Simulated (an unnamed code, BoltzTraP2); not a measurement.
# Band extrema and thermoelectric coefficients of WS2 (Tungstenite), part 2 of 3

Aim: where do the bands of WS2 (Tungstenite) have their extrema, how heavy are electrons and holes, and what Seebeck coefficient follows?

unnamed code; DFT PBEsol+D4, scalar-relativistic, plane waves, PAW.

So far, gap on the ground-state mesh (eV): step 2 (a first look on a coarse mesh) 0.974; step 3 (relaxing cell and atoms, k-mesh 12×12×12, smearing width 0.02 eV) 0.812. The relaxed cell has a = 3.131, c = 17.903 Å (conventional setting).

## Step 4: Tighter thresholds

The runs that follow take small differences, which need a base closer to rest than an ordinary relaxation gives.

input.yaml reads:

```yaml
crystal:
  lattice:
    - [1.5654989469, 0.9038412384, 5.967671263]
    - [-1.5654989469, 0.9038412384, 5.967671263]
    - [0.0, -1.8076824768, 5.967671263]
  atoms:
    - { symbol: W, position: [0.9993485747, -0.0006514253, -0.0006514253] }
    - { symbol: S, position: [0.7535829541, 0.7535829541, 0.7535829541] }
    - { symbol: S, position: [0.5783684712, 0.5783684712, 0.5783684712] }
kpoints:
  mp_grid: { grid: [12, 12, 12] }
hamiltonian:
  xc: pbesol
  dispersion: d4
scf:
  occupations: { method: fixed }
output:
  forces: true
  stress: true
  eigenvalues: true
relax:
  adjacent_minimum: "off"
  f_tol: 0.001
  max_steps: 60
  cell: { stress_tol: 0.01 }
```

The run is started by

```console
$ dft run input.yaml --threads 2 --pin off --max-ram 5120MiB --backend cpu --events-out ev --progress --plain --runs-dir out
```

Numbers of over 12 decimals in the logs are rounded to 6 here.

The log of the run:

```text
[...]
Crystal: 3 atoms, lattice volume = 50.664 Å³
Basis set: ecut = 420 eV, 997 PW (Γ), FFT grids on a1−a3, a2−a3, a3, exchange–correlation on 48×48×90 points (8 copies of the dense FFT grid, shifted against one another)
Bands: 17, of which v1, the nominal top of the filled ones, is band 13 counted from 1 (12 counted from 0)
Symmetry: 6 space group operations
[...]
--- Relaxed structure (2 steps of the walk, 2 accepted, 1 SCFs on fresh bases) ---
[...]
cell:  # Å, volume = 50.6535 Å³
    - [1.565499, 0.903842, 5.966407]
    - [-1.565499, 0.903842, 5.966407]
    - [0, -1.807683, 5.966407]
  atoms:
    - { symbol: W, position: [0.999349, -0.000651283, -0.000651283] }
    - { symbol: S, position: [0.753600, 0.753600, 0.753600] }
    - { symbol: S, position: [0.578351, 0.578351, 0.578351] }
[key lines of the parts left out:]
SCF converged after 7 iterations
Free energy (F): -12029.860753 eV
Fermi energy:    12.614088 eV
P = ⅓ Tr σ = 0.0008 GPa (0.008 kbar)
```

It took 7.4 s on 2 threads of AMD EPYC 9R45, shared host; peak memory 0.55 GiB.

Little changed from the start: no atom moved by 0.005 Å and no cell edge by 0.1 %.

Numbers from this step:

```yaml
pressure: 8.24e-4 GPa
volume_per_atom: 16.88 Å³
gap_on_the_ground_state_mesh: 0.8114 eV
```

## Step 5: Band mesh and path

A mesh of 18×18×18 points at fixed density shows where the extrema lie and feeds the interpolation.

input.yaml reads:

```yaml
crystal:
  lattice:
    - [1.5654994936, 0.903841554, 5.9664065407]
    - [-1.5654994936, 0.903841554, 5.9664065407]
    - [0.0, -1.8076831081, 5.9664065407]
  atoms:
    - { symbol: W, position: [0.9993487175, -0.0006512825, -0.0006512825] }
    - { symbol: S, position: [0.7535998049, 0.7535998049, 0.7535998049] }
    - { symbol: S, position: [0.5783514776, 0.5783514776, 0.5783514776] }
kpoints:
  mp_grid: { grid: [12, 12, 12] }
  band_path:
    path:
      - [[0.0, 0.0, 0.0], [-0.5, -0.5, -0.5], [-0.5, -0.18196583, -0.81803417]]
      - [[-0.18196583, 0.18196583, -0.5], [0.0, 0.0, -0.5], [0.0, 0.0, 0.0], [0.0, 0.34098291, -0.34098291]]
      - [[-0.34098291, 0.0, -0.65901709], [-0.5, 0.0, -0.5], [0.0, 0.0, 0.0]]
    npoints: 8
hamiltonian:
  xc: pbesol
  dispersion: d4
scf:
  occupations: { method: gaussian, width: 0.01 }
  n_extra_bands: 9
output:
  eigenvalues: true
  boltztrap: { nscf_kmesh: [18, 18, 18] }
checkpoint:
  read: start.run
  write: ck
  compress: false
  write_wavefunctions: false
  write_every: 100000
```

The log of the run:

```text
Warning: checkpoint.read: basis.xc_grid differs: saved 2, current 1 (points along each axis for each point of the dense box; where the key is left out runs that use forces, runs that use the stress, dielectric runs by a finite field, finite-displacement phonons, runs of phonons.displacement_patterns under a GGA or a meta-GGA, phonons by method: dfpt, dielectric runs by the response, runs on support functions, runs on [...]
[...]
Crystal: 3 atoms, lattice volume = 50.653 Å³
Basis set: ecut = 420 eV, 997 PW (Γ), FFT grids on a1−a3, a2−a3, a3
Bands: 22, of which v1, the nominal top of the filled ones, is band 13 counted from 1 (12 counted from 0)
Symmetry: 6 space group operations
[...]
k-points: 189 of 1728 (time reversal used)
[...]
SCF iter   7: F=-12029.860772 eV  HF=-12029.860772 eV  |F-HF|=3.64e-12  |Δ(HF+E_count)|=  5.46e-12  Δρ=1.22e-8  dr2=7.98e-14  ethr=1.00e-12  ⟨swp⟩=1.0  Hψ=9072  notcnv=0
SCF 1 converged in 7 iterations: F = -12029.860772 eV  dr2 = 7.98e-14
[...]
NSCF: frozen V_eff on 59 k-points
[...]
SCF converged after 7 iterations
Free energy (F): -12029.860772 eV
[...]
Internal energy: -12029.860772 eV  (E = F + TS)
E sigma→0 (E₀):  -12029.860772 eV
Fermi energy:    13.019659 eV
[...]
--- Band table (eV; the first three rows and the last of 189) ---
  k-point 0: bands = [... 9 lower, 10.2278, 10.2278, 11.0822, 11.2427, 14.7317, 14.7317, 15.1022, 15.1022, ... 5 higher]
  k-point 1: bands = [... 9 lower, 9.7874, 10.0297, 11.0532, 11.4045, 14.6429, 14.7664, 14.9119, 15.0390, ... 5 higher]
  k-point 2: bands = [... 9 lower, 9.4401, 9.5746, 10.9735, 11.2528, 14.0226, 14.7659, 14.9558, 15.4443, ... 5 higher]
  k-point 188: bands = [... 9 lower, 8.9479, 10.2829, 10.2829, 12.6141, 14.8324, 14.8324, 14.9304, 14.9304, ... 5 higher]
```

It took 8.3 s on 2 threads; peak memory 0.61 GiB.

The electronic bands at the labelled points (eV, zero at the Fermi level of the run; v1 is the highest filled band, c1 the lowest empty one):

```csv
point,v4,v3,v2,v1,c1,c2,c3,c4
Γ,-2.79,-2.79,-1.94,-1.78,1.71,1.71,2.08,2.08
halfway,-3.54,-2.76,-2.76,-0.74,1.76,1.76,2.00,2.00
T,-4.07,-2.74,-2.74,-0.41,1.81,1.81,1.91,1.91
halfway,-4.78,-3.50,-2.73,-2.12,1.11,1.71,2.14,3.53
H2,-5.25,-4.70,-3.56,-1.22,0.84,1.92,3.09,4.44
jump to H0,-5.25,-4.70,-3.56,-1.22,0.84,1.92,3.09,4.44
halfway,-4.64,-4.03,-3.33,-1.67,1.40,2.19,2.49,3.85
L,-4.73,-3.08,-2.31,-2.23,1.90,2.07,3.16,3.28
halfway,-3.95,-3.10,-2.39,-2.21,0.79,1.58,2.45,2.87
Γ,-2.79,-2.79,-1.94,-1.78,1.71,1.71,2.08,2.08
halfway,-4.46,-3.47,-2.30,-2.09,0.40,1.71,2.17,3.61
S0,-5.26,-4.59,-3.63,-1.20,0.80,1.93,3.02,4.51
jump to S2,-5.26,-4.59,-3.63,-1.20,0.80,1.93,3.02,4.51
halfway,-4.90,-4.21,-3.59,-1.58,1.58,2.48,2.96,3.50
F,-4.60,-3.85,-2.54,-2.10,1.83,2.25,2.69,4.01
halfway,-3.88,-3.17,-2.81,-2.03,0.99,1.35,2.42,3.13
Γ,-2.79,-2.79,-1.94,-1.78,1.71,1.71,2.08,2.08
```

The path shows an indirect gap of 0.80 eV (valence top at T, conduction bottom between Γ and S0). The least direct gap is 2.00 eV.

## Step 6: Locating the extrema

An extremum need not lie on a mesh point. Small steps around each candidate give slope and curvature, and a Newton step moves towards the true extremum.

input.yaml, the sections that differ from step 5:

```yaml
kpoints:
  mp_grid: { grid: [12, 12, 12] }
output:
  eigenvalues: true
  eigenstates:
    kpoints:
      - [0.0, 0.166666667, -0.166666667]
      - [0.016220484, 0.150446183, -0.166666667]
      - [0.009364901, 0.176031567, -0.185396468]
      - [0.061819248, 0.228485915, -0.104847418]
      - [0.018091599, 0.161819037, -0.179910636]
      - [0.004847629, 0.148575068, -0.153422697]
      - [0.055182424, 0.198909862, -0.122953857]
      - [-0.032243195, 0.111484243, -0.210379476]
      [... 30 more points cut here ...]
# crystal, hamiltonian, scf, checkpoint: as in step 5
```

The log of the run:

```text
[...]
Crystal: 3 atoms, lattice volume = 50.653 Å³
Basis set: ecut = 420 eV, 997 PW (Γ), FFT grids on a1−a3, a2−a3, a3
Bands: 22, of which v1, the nominal top of the filled ones, is band 13 counted from 1 (12 counted from 0)
Symmetry: 6 space group operations
[...]
k-points: 189 of 1728 (time reversal used)
[...]
SCF iter   7: F=-12029.860772 eV  HF=-12029.860772 eV  |F-HF|=3.64e-12  |Δ(HF+E_count)|=  5.46e-12  Δρ=1.22e-8  dr2=7.98e-14  ethr=1.00e-12  ⟨swp⟩=1.0  Hψ=9072  notcnv=0
SCF 1 converged in 7 iterations: F = -12029.860772 eV  dr2 = 7.98e-14
[...]
SCF converged after 7 iterations
Free energy (F): -12029.860772 eV
[...]
Internal energy: -12029.860772 eV  (E = F + TS)
E sigma→0 (E₀):  -12029.860772 eV
Fermi energy:    13.019659 eV
[...]
--- Band table (eV; the first three rows and the last of 189) ---
  k-point 0: bands = [... 9 lower, 10.2278, 10.2278, 11.0822, 11.2427, 14.7317, 14.7317, 15.1022, 15.1022, ... 5 higher]
  k-point 1: bands = [... 9 lower, 9.7874, 10.0297, 11.0532, 11.4045, 14.6429, 14.7664, 14.9119, 15.0390, ... 5 higher]
  k-point 2: bands = [... 9 lower, 9.4401, 9.5746, 10.9735, 11.2528, 14.0226, 14.7659, 14.9558, 15.4443, ... 5 higher]
  k-point 188: bands = [... 9 lower, 8.9479, 10.2829, 10.2829, 12.6141, 14.8324, 14.8324, 14.9304, 14.9304, ... 5 higher]
```

Elapsed: 3 s, on 2 threads; peak memory 0.56 GiB.

## Step 7: Search between mesh points

input.yaml, the sections that differ from step 6:

```yaml
output:
  eigenvalues: true
  eigenstates:
    kpoints:
      - [0.0, 0.181491709, -0.181491709]
      - [0.005406828, 0.176084881, -0.181491709]
      - [0.003121634, 0.184613343, -0.187734977]
      - [0.020606416, 0.202098125, -0.160885293]
      - [0.006030533, 0.179875833, -0.185906366]
      - [0.001615876, 0.175461176, -0.177077053]
      - [0.018394141, 0.192239441, -0.166920773]
      - [-0.010747732, 0.163097568, -0.196062646]
      - [0.016778265, 0.198269974, -0.171335429]
      - [-0.012363608, 0.169128101, -0.200477303]
      - [-0.005406828, 0.186898537, -0.181491709]
      - [-0.003121634, 0.178370076, -0.175248442]
      - [-0.020606416, 0.160885293, -0.202098125]
      - [-0.006030533, 0.183107586, -0.177077053]
      - [-0.001615876, 0.187522242, -0.185906366]
      - [-0.018394141, 0.170743978, -0.196062646]
      - [0.010747732, 0.199885851, -0.166920773]
      - [-0.016778265, 0.164713445, -0.191647989]
      - [0.012363608, 0.193855318, -0.162506116]
# crystal, kpoints, hamiltonian, scf, checkpoint: as in step 6
```

The log of the run:

```text
[...]
Crystal: 3 atoms, lattice volume = 50.653 Å³
Basis set: ecut = 420 eV, 997 PW (Γ), FFT grids on a1−a3, a2−a3, a3
Bands: 22, of which v1, the nominal top of the filled ones, is band 13 counted from 1 (12 counted from 0)
Symmetry: 6 space group operations
[...]
k-points: 189 of 1728 (time reversal used)
[...]
--- Band table (eV; the first three rows and the last of 189) ---
  k-point 0: bands = [... 9 lower, 10.2278, 10.2278, 11.0822, 11.2427, 14.7317, 14.7317, 15.1022, 15.1022, ... 5 higher]
  k-point 1: bands = [... 9 lower, 9.7874, 10.0297, 11.0532, 11.4045, 14.6429, 14.7664, 14.9119, 15.0390, ... 5 higher]
  k-point 2: bands = [... 9 lower, 9.4401, 9.5746, 10.9735, 11.2528, 14.0226, 14.7659, 14.9558, 15.4443, ... 5 higher]
  k-point 188: bands = [... 9 lower, 8.9479, 10.2829, 10.2829, 12.6141, 14.8324, 14.8324, 14.9304, 14.9304, ... 5 higher]
[key lines of the parts left out:]
SCF converged after 7 iterations
Free energy (F): -12029.860772 eV
Fermi energy:    13.019659 eV
```

It took 2.8 s on 2 threads; peak memory 0.56 GiB; 5.5 s of CPU time.

## Step 8: Effective masses

Central differences along 13 directions give the curvature at each extremum. Two step lengths are used, which the caption names.

input.yaml, the sections that differ from step 7:

```yaml
output:
  eigenvalues: true
  eigenstates:
    kpoints:
      - [0.0, 0.180780121, -0.180780121]
      - [0.001993256, 0.178786865, -0.180780121]
      - [0.001150807, 0.181930928, -0.183081734]
      - [0.007596665, 0.188376785, -0.173183456]
      - [0.002223188, 0.180184419, -0.182407607]
      - [0.000595701, 0.178556933, -0.179152634]
      - [0.006781098, 0.184742329, -0.175408468]
      - [-0.003962208, 0.173999023, -0.186151774]
      [... 151 more points cut here ...]
# crystal, kpoints, hamiltonian, scf, checkpoint: as in step 7
```

The log of the run:

```text
[...]
Crystal: 3 atoms, lattice volume = 50.653 Å³
Basis set: ecut = 420 eV, 997 PW (Γ), FFT grids on a1−a3, a2−a3, a3
Bands: 22, of which v1, the nominal top of the filled ones, is band 13 counted from 1 (12 counted from 0)
Symmetry: 6 space group operations
[...]
k-points: 189 of 1728 (time reversal used)
[...]
SCF iter   7: F=-12029.860772 eV  HF=-12029.860772 eV  |F-HF|=3.64e-12  |Δ(HF+E_count)|=  5.46e-12  Δρ=1.22e-8  dr2=7.98e-14  ethr=1.00e-12  ⟨swp⟩=1.0  Hψ=9072  notcnv=0
SCF 1 converged in 7 iterations: F = -12029.860772 eV  dr2 = 7.98e-14
[...]
SCF converged after 7 iterations
Free energy (F): -12029.860772 eV
[...]
Internal energy: -12029.860772 eV  (E = F + TS)
E sigma→0 (E₀):  -12029.860772 eV
Fermi energy:    13.019659 eV
[...]
--- Band table (eV; the first three rows and the last of 189) ---
  k-point 0: bands = [... 9 lower, 10.2278, 10.2278, 11.0822, 11.2427, 14.7317, 14.7317, 15.1022, 15.1022, ... 5 higher]
  k-point 1: bands = [... 9 lower, 9.7874, 10.0297, 11.0532, 11.4045, 14.6429, 14.7664, 14.9119, 15.0390, ... 5 higher]
  k-point 2: bands = [... 9 lower, 9.4401, 9.5746, 10.9735, 11.2528, 14.0226, 14.7659, 14.9558, 15.4443, ... 5 higher]
  k-point 188: bands = [... 9 lower, 8.9479, 10.2829, 10.2829, 12.6141, 14.8324, 14.8324, 14.9304, 14.9304, ... 5 higher]
```

Run time: 4.2 s. Hardware: 2 threads; peak memory 0.55 GiB.

Numbers from this step:

| Property | Result |
| --- | --- |
| gap | 0.7902 eV |
| least direct gap at the extrema | 2.218 eV |

Principal masses from central differences at 0.008 and 0.03 1/Å; none where several bands meet, where no mass tensor could be fitted or where the gap at the point is too small for a parabola; further search points (duplicates, points on the flank of a listed extremum, points without a mass tensor) are left out. Band extrema:

```csv
band,point,k1,k2,k3,valleys in the zone,degeneracy,E - E_VBM (eV),direct gap there (eV),m1 (m_e),m2 (m_e),m3 (m_e),DOS mass of one valley (m_e),conductivity mass (m_e),non-parabolicity (1/eV)
conduction,"(0,0.18,-0.18)",0,0.1808,-0.1808,6,1,0.7902,2.444,0.393,0.554,0.559,0.496,0.489,-
valence,T,-0.5,-0.5,-0.5,1,1,0,2.218,0.521,0.521,0.835,0.61,0.596,-
```

Cartesian directions of the cell. Directional masses, by row:

```csv
band,point,branch from the edge,offset from the edge (eV),m along 100 (m_e),m along 010 (m_e),m along 001 (m_e),m along 110 (m_e),m along 101 (m_e),m along 011 (m_e),m along 111 (m_e)
conduction,"(0,0.18,-0.18)",1,0,0.551,0.553,0.397,0.554,0.487,0.478,0.519
valence,T,1,0,0.521,0.521,0.832,0.521,0.643,0.642,0.596
```

The refined gap is 0.790 eV, 21 meV under the value on the ground-state mesh, which misses an extremum. Spin–orbit coupling is left out, and with these heavy atoms it can move the edges and change the masses.

(Part 2 of 3 ends here.)

[Launcher and loader lines and one remark on files are left out of these logs.]

[Logs are printed without paths, hosts, clocks, repeated set-up lines and the standing remarks that a program may print on its own settings, such as how far it seeks lower states.]

[Hosts, paths, dates, database ids (printed as entryN), source tags and the programs' standing remarks are cut or masked in the printed files.]
